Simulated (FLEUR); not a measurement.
# Collinear magnetic orders of NiPt with FLEUR

Aim: find out whether NiPt carries moments, and which collinear order costs least.

Program: FLEUR MaX-R8.1. Level of theory: PBE; all-electron FLAPW, Dirac cores, scalar-relativistic bands. Results are calculated unless marked as measured.

Report form: the programs' logs are mostly left out.

### Step 1. The starting structure

Symmetry: P4/mmm, No. 123, tetragonal system. The conventional cell has a = 2.710 Å, b = 2.710 Å, c = 3.578 Å, α = 90.00°, β = 90.00°, γ = 90.00°. Nearest to Ni lie 8 Pt at 2.62 Å and 4 Ni at 2.71 Å. Pt has 8 Ni at 2.62 Å and 4 Pt at 2.71 Å nearest. Farther neighbours are not listed.

Structure file:

```xyz
2
Lattice="2.7099 0.0000 0.0000 0.0000 2.7099 0.0000 0.0000 0.0000 3.5783" Properties=species:S:1:pos:R:3 pbc="T T T"
Ni    1.3550    1.3550    1.7892
Pt    0.0000    0.0000    0.0000
```

The cell comes from a database of computed structures and need not be the stable phase.

### Step 2. Order 1, typed as ferro +

The parallel start is the test of whether parallel moments hold.

inpgen writes inp.xml from crystal.txt; cutoffs, mixing, functional, smearing and local orbitals are then set in the file. The k list default-1 (kpts.xml, not shown) is a Γ-centred 10×10×10 mesh; where the ranks do not divide the number of points, some are split in two of half the weight.

The input, inp.xml:

```
<?xml version="1.0" encoding="UTF-8" standalone="no"?>
<fleurInput fleurInputVersion="0.39">
   <comment>
      NiPt
   </comment>
   <calculationSetup>
      <cutoffs Kmax="3.6" Gmax="10.8" GmaxXC="10.8" numbands="0"/>
      <scfLoop itmax="90" minDistance="0.00002" maxIterBroyd="15" imix="Anderson" alpha="0.05" precondParam="0.0" spinf="2.0" sdNocoIR="T"/>
      <coreElectrons ctail="T" frcor="F" kcrel="0" coretail_lmax="0"/>
      <xcFunctional name="pbe" relativisticCorrections="F"/>
      <magnetism jspins="2"/>
      <soc l_soc="F" theta="0.0" phi="0.0" spav="F"/>
      <expertModes spex="0" secvar="F"/>
      <geometryOptimization l_f="F" forcealpha="1.0" forcemix="BFGS" epsdisp="0.00001" epsforce="0.00001"/>
      <ldaU l_linMix="F" mixParam="0.05" spinf="1.0"/>
   </calculationSetup>
   <cell>
      <bzIntegration valenceElectrons="34.0" mode="hist" fermiSmearingEnergy="0.00110248">
         <kPointListSelection listName="default-1"/>
         <xi:include xmlns:xi="http://www.w3.org/2001/XInclude" href="kpts.xml"> </xi:include>
      </bzIntegration>
      <xi:include xmlns:xi="http://www.w3.org/2001/XInclude" href="sym.xml"> </xi:include>
      <bulkLattice scale="1.0">
         <bravaisMatrix>
            <row-1>    5.1210440250039140     0.0000000000000000     0.0000000000000000</row-1>
            <row-2>    0.0000000000000000     5.1210440250039140     0.0000000000000000</row-2>
            <row-3>    0.0000000000000000     0.0000000000000000     6.7620447861786719</row-3>
         </bravaisMatrix>
      </bulkLattice>
   </cell>
   <atomSpecies>
      <species name="Nickel (Ni1.000" element="Ni" atomicNumber="28">
         <mtSphere radius="2.42" gridPoints="801" logIncrement="0.015"/>
         <atomicCutoffs lmax="10" lnonsphr="8"/>
         <electronConfig flipSpins="F">
            <coreConfig>(1s1/2) (2s1/2) (2p1/2) (2p3/2)</coreConfig>
            <valenceConfig>(3s1/2) (3p1/2) (3p3/2) (4s1/2) (3d3/2) (3d5/2)</valenceConfig>
            <stateOccupation state="(3d3/2)" spinUp="1.6" spinDown="1.6"/>
            <stateOccupation state="(3d5/2)" spinUp="2.9" spinDown="1.9"/>
         </electronConfig>
         <energyParameters s="4" p="4" d="3" f="4"/>
         <lo type="SCLO" l="0" n="3" eDeriv="0"/>
         <lo type="SCLO" l="1" n="3" eDeriv="0"/>
      </species>
      <species name="Platinum (Pt)" element="Pt" atomicNumber="78">
         <mtSphere radius="2.42" gridPoints="801" logIncrement="0.017"/>
         <atomicCutoffs lmax="10" lnonsphr="8"/>
         <electronConfig flipSpins="F">
            <coreConfig>(1s1/2) (2s1/2) (2p1/2) (2p3/2) (3s1/2) (3p1/2) (3p3/2) (4s1/2) (3d3/2) (3d5/2) (4p1/2) (4p3/2) (5s1/2) (4d3/2) (4d5/2) (4f5/2) (4f7/2)</coreConfig>
            <valenceConfig>(5p1/2) (5p3/2) (6s1/2) (5d3/2) (5d5/2)</valenceConfig>
            <stateOccupation state="(6s1/2)" spinUp="0.500000" spinDown="0.500000"/>
            <stateOccupation state="(5d3/2)" spinUp="1.800000" spinDown="1.800000"/>
            <stateOccupation state="(5d5/2)" spinUp="2.700000" spinDown="2.700000"/>
         </electronConfig>
         <energyParameters s="6" p="6" d="5" f="5"/>
         <lo type="SCLO" l="1" n="5" eDeriv="0"/>
      </species>
   </atomSpecies>
   <atomGroups>
      <atomGroup species="Nickel (Ni1.000">
         <relPos label="                   1">1.000/2.000 1.000/2.000 1.000/2.000</relPos>
         <force calculate="T" relaxXYZ="TTT"/>
      </atomGroup>
      <atomGroup species="Platinum (Pt)">
         <relPos label="                   2">.0000000000 .0000000000 .0000000000</relPos>
         <force calculate="T" relaxXYZ="TTT"/>
      </atomGroup>
   </atomGroups>
   <output dos="F" band="F" slice="F">
      <bandDOS minEnergy="-.5*Htr" maxEnergy="0.5*Htr" sigma="0.015" storeEVData="T"/>
      <plotting iplot="0" polar="F">
         <plot TwoD="T" vec1="  1.0  0.0  0.0" vec2="  0.0  1.0  0.0" vec3="  0.0  0.0  1.0" zero="  0.0  0.0  0.0" file="plot"/>
      </plotting>
      <moessbauerParams electricFieldGradient="F" isomerShift="F" coreHyperfine="F" valenceHyperfine="F"/>
   </output>
</fleurInput>
```

The input, crystal.txt:

```
NiPt
&input film=F cartesian=F /
2.70993979410  0.00000000000  0.00000000000
0.00000000000  2.70993979410  0.00000000000
0.00000000000  0.00000000000  3.57832000000
1.8897261246
1.0 1.0 1.0

2
28 0.50000000000  0.50000000000  0.50000000000 : 1.000
78 0.00000000000  0.00000000000  0.00000000000

&kpt div1=10 div2=10 div3=10 gamma=T /
```

Started as:

```sh
$ OMP_NUM_THREADS=1 inpgen -f crystal.txt > inpgen.log  # inp.xml is then edited as shown
$ OMP_NUM_THREADS=1 mpirun -n 4 fleur_MPI > fleur.log
```

The job ended after 28 s (4 MPI ranks of AMD EPYC 9R45, shared host; peak memory 0.28 GiB).

Numbers from this step:

| Quantity | Value |
| --- | --- |
| free energy | -543345.1588 eV |
| program's band gap on this mesh (in a metal only a level spacing) | 2.45e-4 eV |
| magnetization | 1.148 μB |
| final state | ferromagnetic |
| largest moment | 0.7866 μB |

After 28 cycles the largest moment stands at 0.787 μB.

### Step 3. Run 2 (antiferro q=(1/2,1/2,1/2) +-)

An opposed order shows whether neighbours prefer unlike signs.

This order needs a doubled cell of 4 atoms. The mesh is halved along the doubled vector, so that both cells sample the same points. The k list default-1 (kpts.xml, not shown) is a Γ-centred 5×10×10 mesh.

inp.xml, as its differences from that of step 2:

```diff
@@ -17,3 +17,3 @@
    <cell>
-      <bzIntegration valenceElectrons="34.0" mode="hist" fermiSmearingEnergy="0.00110248">
+      <bzIntegration valenceElectrons="68.0" mode="hist" fermiSmearingEnergy="0.00110248">
          <kPointListSelection listName="default-1"/>
@@ -24,5 +24,5 @@
          <bravaisMatrix>
-            <row-1>    5.1210440250039140     0.0000000000000000     0.0000000000000000</row-1>
-            <row-2>    0.0000000000000000     5.1210440250039140     0.0000000000000000</row-2>
-            <row-3>    0.0000000000000000     0.0000000000000000     6.7620447861786719</row-3>
+            <row-1>   10.2420880500078280     0.0000000000000000     0.0000000000000000</row-1>
+            <row-2>    5.1210440250039140     5.1210440250039140     0.0000000000000000</row-2>
+            <row-3>    5.1210440250039140     0.0000000000000000     6.7620447861786719</row-3>
          </bravaisMatrix>
@@ -39,2 +39,15 @@
             <stateOccupation state="(3d5/2)" spinUp="2.9" spinDown="1.9"/>
+         </electronConfig>
+         <energyParameters s="4" p="4" d="3" f="4"/>
+         <lo type="SCLO" l="0" n="3" eDeriv="0"/>
+         <lo type="SCLO" l="1" n="3" eDeriv="0"/>
+      </species>
+      <species name="Nickel (Ni-1.000" element="Ni" atomicNumber="28">
+         <mtSphere radius="2.42" gridPoints="801" logIncrement="0.015"/>
+         <atomicCutoffs lmax="10" lnonsphr="8"/>
+         <electronConfig flipSpins="F">
+            <coreConfig>(1s1/2) (2s1/2) (2p1/2) (2p3/2)</coreConfig>
+            <valenceConfig>(3s1/2) (3p1/2) (3p3/2) (4s1/2) (3d3/2) (3d5/2)</valenceConfig>
+            <stateOccupation state="(3d3/2)" spinUp="1.6" spinDown="1.6"/>
+            <stateOccupation state="(3d5/2)" spinUp="1.9" spinDown="2.9"/>
          </electronConfig>
@@ -63,4 +76,9 @@
       </atomGroup>
+      <atomGroup species="Nickel (Ni-1.000">
+         <relPos label="                   2">.0000000000 1.000/2.000 1.000/2.000</relPos>
+         <force calculate="T" relaxXYZ="TTT"/>
+      </atomGroup>
       <atomGroup species="Platinum (Pt)">
-         <relPos label="                   2">.0000000000 .0000000000 .0000000000</relPos>
+         <relPos label="                   3">-1.000/4.000 .0000000000 .0000000000</relPos>
+         <relPos label="                   4">1.000/4.000 .0000000000 .0000000000</relPos>
          <force calculate="T" relaxXYZ="TTT"/>
```

The input, crystal.txt:

```
NiPt
&input film=F cartesian=F /
5.41987958820  0.00000000000  0.00000000000
2.70993979410  2.70993979410  0.00000000000
2.70993979410  0.00000000000  3.57832000000
1.8897261246
1.0 1.0 1.0

4
28 0.75000000000  0.50000000000  0.50000000000 : 1.000
28 0.25000000000  0.50000000000  0.50000000000 : -1.000
78 0.00000000000  0.00000000000  0.00000000000
78 0.50000000000  0.00000000000  0.00000000000

&kpt div1=5 div2=10 div3=10 gamma=T /
```

Elapsed: 4.4 min, on 4 MPI ranks; peak memory 0.42 GiB.

The run stopped without converging, so none of its numbers is a property of the system.

After 90 cycles the density distance stands at 0.0025 me/bohr³, above the threshold of 2e-05.

### Step 4. Order 3, typed as antiferro q=(0,1/2,0) +-

This order needs a doubled cell of 4 atoms. The mesh is halved along the doubled vector, so that both cells sample the same points. The k list default-1 (kpts.xml, not shown) is a Γ-centred 10×5×10 mesh.

inp.xml, as its differences from that of step 3:

```diff
@@ -24,5 +24,5 @@
          <bravaisMatrix>
-            <row-1>   10.2420880500078280     0.0000000000000000     0.0000000000000000</row-1>
-            <row-2>    5.1210440250039140     5.1210440250039140     0.0000000000000000</row-2>
-            <row-3>    5.1210440250039140     0.0000000000000000     6.7620447861786719</row-3>
+            <row-1>    5.1210440250039140     0.0000000000000000     0.0000000000000000</row-1>
+            <row-2>    0.0000000000000000    10.2420880500078280     0.0000000000000000</row-2>
+            <row-3>    0.0000000000000000     0.0000000000000000     6.7620447861786719</row-3>
          </bravaisMatrix>
@@ -73,3 +73,3 @@
       <atomGroup species="Nickel (Ni1.000">
-         <relPos label="                   1">1.000/2.000 1.000/2.000 1.000/2.000</relPos>
+         <relPos label="                   1">1.000/2.000 .0000000000 1.000/2.000</relPos>
          <force calculate="T" relaxXYZ="TTT"/>
@@ -77,3 +77,3 @@
       <atomGroup species="Nickel (Ni-1.000">
-         <relPos label="                   2">.0000000000 1.000/2.000 1.000/2.000</relPos>
+         <relPos label="                   2">1.000/2.000 1.000/2.000 1.000/2.000</relPos>
          <force calculate="T" relaxXYZ="TTT"/>
@@ -81,4 +81,4 @@
       <atomGroup species="Platinum (Pt)">
-         <relPos label="                   3">-1.000/4.000 .0000000000 .0000000000</relPos>
-         <relPos label="                   4">1.000/4.000 .0000000000 .0000000000</relPos>
+         <relPos label="                   3">.0000000000 -1.000/4.000 .0000000000</relPos>
+         <relPos label="                   4">.0000000000 1.000/4.000 .0000000000</relPos>
          <force calculate="T" relaxXYZ="TTT"/>
```

The input, crystal.txt:

```
NiPt
&input film=F cartesian=F /
2.70993979410  0.00000000000  0.00000000000
0.00000000000  5.41987958820  0.00000000000
0.00000000000  0.00000000000  3.57832000000
1.8897261246
1.0 1.0 1.0

4
28 0.50000000000  0.25000000000  0.50000000000 : 1.000
28 0.50000000000  0.75000000000  0.50000000000 : -1.000
78 0.00000000000  0.00000000000  0.00000000000
78 0.00000000000  0.50000000000  0.00000000000

&kpt div1=10 div2=5 div3=10 gamma=T /
```

The job ended after 4.2 min (4 MPI ranks; peak memory 0.43 GiB).

The run stopped without converging, so none of its numbers is a property of the system.

After 90 cycles the density distance stands at 2.6e-4 me/bohr³, still falling.

### Step 5. Start 4: antiferro q=(0,1/2,1/2) +-

Another pattern of signs weighs the neighbour shells otherwise.

The cell is doubled to 4 atoms to hold this order. The mesh is halved along the doubled vector, so that both cells sample the same points.

inp.xml, as its differences from that of step 4:

```diff
@@ -26,3 +26,3 @@
             <row-2>    0.0000000000000000    10.2420880500078280     0.0000000000000000</row-2>
-            <row-3>    0.0000000000000000     0.0000000000000000     6.7620447861786719</row-3>
+            <row-3>    0.0000000000000000     5.1210440250039140     6.7620447861786719</row-3>
          </bravaisMatrix>
@@ -81,4 +81,4 @@
       <atomGroup species="Platinum (Pt)">
-         <relPos label="                   3">.0000000000 -1.000/4.000 .0000000000</relPos>
-         <relPos label="                   4">.0000000000 1.000/4.000 .0000000000</relPos>
+         <relPos label="                   3">.0000000000 .0000000000 .0000000000</relPos>
+         <relPos label="                   4">.0000000000 1.000/2.000 .0000000000</relPos>
          <force calculate="T" relaxXYZ="TTT"/>
```

The input, crystal.txt:

```
NiPt
&input film=F cartesian=F /
2.70993979410  0.00000000000  0.00000000000
0.00000000000  5.41987958820  0.00000000000
0.00000000000  2.70993979410  3.57832000000
1.8897261246
1.0 1.0 1.0

4
28 0.50000000000  0.00000000000  0.50000000000 : 1.000
28 0.50000000000  0.50000000000  0.50000000000 : -1.000
78 0.00000000000  0.00000000000  0.00000000000
78 0.00000000000  0.50000000000  0.00000000000

&kpt div1=10 div2=5 div3=10 gamma=T /
```

Wall time 4.6 min (4 MPI ranks); peak memory 0.43 GiB.

The run stopped without converging, so none of its numbers is a property of the system.

After 90 cycles the density distance stands at 2.2e-5 me/bohr³, falling at every cycle, but slowly.

### Step 6. Run 5 (no spin polarisation)

Without spin polarisation no moment can form, so the difference from the other runs is what forming moments gains.

The k list default-1 (kpts.xml, not shown) is a Γ-centred 10×10×10 mesh.

The input, inp.xml:

```
<?xml version="1.0" encoding="UTF-8" standalone="no"?>
<fleurInput fleurInputVersion="0.39">
   <comment>
      NiPt
   </comment>
   <calculationSetup>
      <cutoffs Kmax="3.6" Gmax="10.8" GmaxXC="10.8" numbands="0"/>
      <scfLoop itmax="90" minDistance="0.00002" maxIterBroyd="15" imix="Anderson" alpha="0.05" precondParam="0.0" spinf="2.0" sdNocoIR="T"/>
      <coreElectrons ctail="T" frcor="F" kcrel="0" coretail_lmax="0"/>
      <xcFunctional name="pbe" relativisticCorrections="F"/>
      <magnetism jspins="1"/>
      <soc l_soc="F" theta="0.0" phi="0.0" spav="F"/>
      <expertModes spex="0" secvar="F"/>
      <geometryOptimization l_f="F" forcealpha="1.0" forcemix="BFGS" epsdisp="0.00001" epsforce="0.00001"/>
      <ldaU l_linMix="F" mixParam="0.05" spinf="1.0"/>
   </calculationSetup>
   <cell>
      <bzIntegration valenceElectrons="34.0" mode="hist" fermiSmearingEnergy="0.00110248">
         <kPointListSelection listName="default-1"/>
         <xi:include xmlns:xi="http://www.w3.org/2001/XInclude" href="kpts.xml"> </xi:include>
      </bzIntegration>
      <xi:include xmlns:xi="http://www.w3.org/2001/XInclude" href="sym.xml"> </xi:include>
      <bulkLattice scale="1.0">
         <bravaisMatrix>
            <row-1>    5.1210440250039140     0.0000000000000000     0.0000000000000000</row-1>
            <row-2>    0.0000000000000000     5.1210440250039140     0.0000000000000000</row-2>
            <row-3>    0.0000000000000000     0.0000000000000000     6.7620447861786719</row-3>
         </bravaisMatrix>
      </bulkLattice>
   </cell>
   <atomSpecies>
      <species name="Nickel (Ni)" element="Ni" atomicNumber="28">
         <mtSphere radius="2.42" gridPoints="801" logIncrement="0.015"/>
         <atomicCutoffs lmax="10" lnonsphr="8"/>
         <electronConfig flipSpins="F">
            <coreConfig>(1s1/2) (2s1/2) (2p1/2) (2p3/2)</coreConfig>
            <valenceConfig>(3s1/2) (3p1/2) (3p3/2) (4s1/2) (3d3/2) (3d5/2)</valenceConfig>
            <stateOccupation state="(3d3/2)" spinUp="1.600000" spinDown="1.600000"/>
            <stateOccupation state="(3d5/2)" spinUp="2.400000" spinDown="2.400000"/>
         </electronConfig>
         <energyParameters s="4" p="4" d="3" f="4"/>
         <lo type="SCLO" l="0" n="3" eDeriv="0"/>
         <lo type="SCLO" l="1" n="3" eDeriv="0"/>
      </species>
      <species name="Platinum (Pt)" element="Pt" atomicNumber="78">
         <mtSphere radius="2.42" gridPoints="801" logIncrement="0.017"/>
         <atomicCutoffs lmax="10" lnonsphr="8"/>
         <electronConfig flipSpins="F">
            <coreConfig>(1s1/2) (2s1/2) (2p1/2) (2p3/2) (3s1/2) (3p1/2) (3p3/2) (4s1/2) (3d3/2) (3d5/2) (4p1/2) (4p3/2) (5s1/2) (4d3/2) (4d5/2) (4f5/2) (4f7/2)</coreConfig>
            <valenceConfig>(5p1/2) (5p3/2) (6s1/2) (5d3/2) (5d5/2)</valenceConfig>
            <stateOccupation state="(6s1/2)" spinUp="0.500000" spinDown="0.500000"/>
            <stateOccupation state="(5d3/2)" spinUp="1.800000" spinDown="1.800000"/>
            <stateOccupation state="(5d5/2)" spinUp="2.700000" spinDown="2.700000"/>
         </electronConfig>
         <energyParameters s="6" p="6" d="5" f="5"/>
         <lo type="SCLO" l="1" n="5" eDeriv="0"/>
      </species>
   </atomSpecies>
   <atomGroups>
      <atomGroup species="Nickel (Ni)">
         <relPos label="                   1">1.000/2.000 1.000/2.000 1.000/2.000</relPos>
         <force calculate="T" relaxXYZ="TTT"/>
      </atomGroup>
      <atomGroup species="Platinum (Pt)">
         <relPos label="                   2">.0000000000 .0000000000 .0000000000</relPos>
         <force calculate="T" relaxXYZ="TTT"/>
      </atomGroup>
   </atomGroups>
   <output dos="F" band="F" slice="F">
      <bandDOS minEnergy="-.5*Htr" maxEnergy="0.5*Htr" sigma="0.015" storeEVData="T"/>
      <plotting iplot="0" polar="F">
         <plot TwoD="T" vec1="  1.0  0.0  0.0" vec2="  0.0  1.0  0.0" vec3="  0.0  0.0  1.0" zero="  0.0  0.0  0.0" file="plot"/>
      </plotting>
      <moessbauerParams electricFieldGradient="F" isomerShift="F" coreHyperfine="F" valenceHyperfine="F"/>
   </output>
</fleurInput>
```

The input, crystal.txt:

```
NiPt
&input film=F cartesian=F /
2.70993979410  0.00000000000  0.00000000000
0.00000000000  2.70993979410  0.00000000000
0.00000000000  0.00000000000  3.57832000000
1.8897261246
1.0 1.0 1.0

2
28 0.50000000000  0.50000000000  0.50000000000
78 0.00000000000  0.00000000000  0.00000000000

&kpt div1=10 div2=10 div3=10 gamma=T /
```

Run time: 15 s. Hardware: 4 MPI ranks; peak memory 0.24 GiB; 58 s of CPU time.

Read from the output:

* free energy: -543345.1256 eV
* program's band gap on this mesh (in a metal only a level spacing): 0.001934 eV
* final state: non-magnetic (no spin polarisation)

It lies 33.2 meV a seeded atom over the first start.

### Step 7. A faulty input

A slip in the input shows what the program catches and what it lets pass.

inp.xml, as its differences from that of step 2:

```diff
@@ -7,6 +7,6 @@
       <cutoffs Kmax="3.6" Gmax="10.8" GmaxXC="10.8" numbands="0"/>
-      <scfLoop itmax="90" minDistance="0.00002" maxIterBroyd="15" imix="Anderson" alpha="0.05" precondParam="0.0" spinf="2.0" sdNocoIR="T"/>
+      <scfLoop itmax="60" minDistance="0.00002" maxIterBroyd="15" imix="Anderson" alpha="0.05" precondParam="0.0" spinf="2.0" sdNocoIR="T"/>
       <coreElectrons ctail="T" frcor="F" kcrel="0" coretail_lmax="0"/>
       <xcFunctional name="pbe" relativisticCorrections="F"/>
-      <magnetism jspins="2"/>
+      <magnetism jspins="2" l_ss="T"/>
       <soc l_soc="F" theta="0.0" phi="0.0" spav="F"/>
```

crystal.txt is that of step 2.

It took 2.7 s on 4 MPI ranks; peak memory 0.16 GiB.

The program refused the input before any cycle.

The program's message: “l_noco=F and l_ss=T is meaningless.”

The fault in the input: a spiral without non-collinear spins.

A spiral needs l_noco beside l_ss.

(Continued in part 2 of 2.)

[Logs and program files are shortened in this print: banners, set-up blocks, solver, clock and traceback lines can be left out without a mark of their own.]

[Logs are printed without paths, hosts, clocks, repeated set-up lines and the standing remarks that a program may print on its own settings, such as how far it seeks lower states.]

[Hosts, paths, dates, database ids (printed as entryN), source tags and the programs' standing remarks are cut or masked in the printed files.]

[Where a cell is said to come from a database of computed structures, the database is the Materials Project.]
